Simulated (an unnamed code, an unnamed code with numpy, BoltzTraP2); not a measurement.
# CsO: band edges, effective masses and transport

Aim: where do the bands of CsO have their extrema, how heavy are electrons and holes, and what Seebeck coefficient follows?

Main program and level: unnamed code; DFT LDA, scalar-relativistic, plane waves, PAW.

### Step 1. The starting structure

It takes space group Immm (No. 71, orthorhombic). The conventional cell has a = 4.322 Å, b = 6.430 Å, c = 7.517 Å, α = 90.00°, β = 90.00°, γ = 90.00°. Nearest to Cs lie 6 O at 2.97 to 3.08 Å. O has 1 O at 1.54 Å and 6 Cs at 2.97 to 3.08 Å nearest. Farther neighbours and most contacts between anions are not listed.

### Step 2. A first look on a coarse mesh

A coarse mesh with broad smearing shows cheaply whether there is a gap and how far the cell is from rest. The later settings follow from it.

input.yaml

```yaml
crystal:
  lattice:
    - [-2.161, 3.215, 3.7585]
    - [2.161, -3.215, 3.7585]
    - [2.161, 3.215, -3.7585]
  atoms:
    - { symbol: Cs, position: [0.75, 0.75, 0.0] }
    - { symbol: Cs, position: [0.25, 0.25, 0.0] }
    - { symbol: O, position: [0.62, 0.0, 0.62] }
    - { symbol: O, position: [0.38, 0.0, 0.38] }
kpoints:
  mp_grid: { grid: [6, 6, 6] }
hamiltonian:
  xc: lda
scf:
  occupations: { method: gaussian, width: 0.05 }
output:
  forces: true
  stress: true
  eigenvalues: true
```

The run is started by

```
$ dft run input.yaml --threads 2 --pin off --max-ram 5120MiB --backend cpu --events-out ev --progress --plain --runs-dir out
```

Then come: run at the given cell; band mesh and path; locating the extrema; curvature at the band edges; transport from the interpolated bands; boltzTraP2.

What does the calculation give for the conduction-band minimum?

CsO has an indirect gap of 1.49 eV at this level, from Γ to Γ–Y0 at 0.22, with conductivity masses of 0.60 mₑ (from the curvature) for electrons and 1.6 mₑ for holes. The conduction valley is anisotropic: its heaviest mass is 2.0 times its lightest. At 1e20 cm⁻³ and 300 K the power factor over τ is larger for electrons, by a factor of 1.3; equal relaxation times are assumed, which favours heavy bands.

| Item | Value |
| --- | --- |
| gap | 1.492 eV, indirect |
| valence-band maximum | Γ |
| conduction-band minimum | Γ–Y0 at 0.22 |
| electron masses (mₑ) | 0.47, 0.543, 0.959 |
| electron valleys | 2 |
| hole masses (mₑ) | 1.16, 1.52, 2.64 |
| Seebeck coefficient at 300 K, n-type 1e19 cm⁻³ (x, y, z) | -305, -283, -302 µV/K |
| Seebeck coefficient at 300 K, p-type 1e19 cm⁻³ (x, y, z) | 367, 366, 360 µV/K |

Between 1e17 and 1e18 cm⁻³ the Seebeck coefficient of holes falls by 198 µV/K, the (k/e) ln 10 = 198 µV/K a decade of a non-degenerate gas. Semilocal functionals usually give gaps that are too small, and light masses that are too light along with them. Spin–orbit coupling is left out, which can shift and split bands of the heavier elements. The cell is held at the given size, where this functional leaves a pressure of -2.4 GPa; gaps, masses and elastic constants belong to that cell. Heavy hole masses rest on level differences of a few meV, which the changing plane-wave count disturbs at this cutoff; they can be off by a quarter.

Wall times in the study that this comes from, which may hold more runs than are used here (LDA, CsO, 4 atoms), all on 2 threads of Intel Xeon Platinum 8488C (Sapphire Rapids), shared host:

| program | run | k-mesh | cutoff | dense mesh | runs | wall time |
| --- | --- | --- | --- | --- | --- | --- |
| unnamed code | SCF | 6×6×6 | 420 eV | – | 1 | 1.9 s |
| unnamed code | relaxation of atoms | 8×8×8 | 420 eV | – | 1 | 25 s |
| unnamed code | SCF, dense-mesh levels and bands, from a saved state | 8×8×8 | 420 eV | 12×12×12 | 1 | 11 s |
| unnamed code | SCF and states at listed k-points, from a saved state | 8×8×8 | 420 eV | – | 3 | 4.4 to 10 s each |
| BoltzTraP2 | BoltzTraP2 interpolation and integration | – | – | 12×12×12 | 1 | 3.3 s |

[Launcher and loader lines and one remark on files are left out of these logs.]

[Logs are printed without paths, hosts, clocks, repeated set-up lines and the standing remarks that a program may print on its own settings, such as how far it seeks lower states.]

[Hosts, paths, dates, database ids (printed as entryN), source tags and the programs' standing remarks are cut or masked in the printed files.]
